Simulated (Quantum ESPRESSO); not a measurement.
## NaMgF3 (Neighborite): pressure against volume, fitted and tested on a withheld row

The database entry behind the starting cell lists a temperature of 1273 K, so it need not match the best structure at ambient conditions.

System: NaMgF3 (Neighborite), 1 Na, 1 Mg and 3 F in the cell, space group Pm-3m. From the study “NaMgF3 (Neighborite): zone-centre phonons”.

Method: DFT LDA, scalar-relativistic, plane waves, GBRV ultrasoft pseudopotentials (Quantum ESPRESSO 7.5). Settings shared by all rows: cutoff 55 Ry, 8×8×8 k-mesh, fixed occupations, SCF threshold 1.00e-12 Ry.

Each row is one run; the cell is scaled evenly and the fractional positions agree within 0.0002.

Computed values, one withheld (times on 4 MPI ranks of Intel Xeon Platinum 8375C at 2.90GHz (Ice Lake), shared host):

```csv
volume (Å³/atom),pressure (GPa),time
10.586,6.10,10 s
10.924,2.82,10 s
11.262,?,9.8 s
11.6,-2.35,10 s
11.938,-4.37,10 s
```

**Question.** Fit the rows given and predict the pressure at volume = 11.262 Å³/atom.

**Law.** The bulk modulus is B = −dP/d ln V, and it changes with volume, so the pressure is fitted as a parabola in u = ln(V/11.262). In symbols, P = c0 + c1 u + c2 u², with pressure in GPa.

**Fit.** Least squares on 4 rows gives c0 = 0.025046, c1 = -86.3274 and c2 = 189.357.

```csv
volume (Å³/atom),u,computed,fit,computed − fit
10.586,-0.061902,6.10,6.094,0.006
10.924,-0.030472,2.82,2.831,-0.011
11.6,0.029571,-2.35,-2.362,0.012
11.938,0.058292,-4.37,-4.364,-0.006
```

At V = 11.262, where u = 0, the slope gives B = −dP/d ln V = 86.3 GPa. The fit crosses zero pressure at u = 2.9e-4, V = 11.27 Å³/atom.

**Prediction.** At volume = 11.262 Å³/atom, u = 0, so the law predicts 0.025 GPa. The computed value is 0.02 GPa, within one unit of its last digit of the prediction. The row lies between fitted rows, so this is an interpolation.

[Host names and launcher messages were left out of these logs when they were recorded.]

[Logs are printed without paths, hosts, clocks, repeated set-up lines and the standing remarks that a program may print on its own settings, such as how far it seeks lower states.]

[Hosts, paths, dates, database ids (printed as entryN), source tags and the programs' standing remarks are cut or masked in the printed files.]
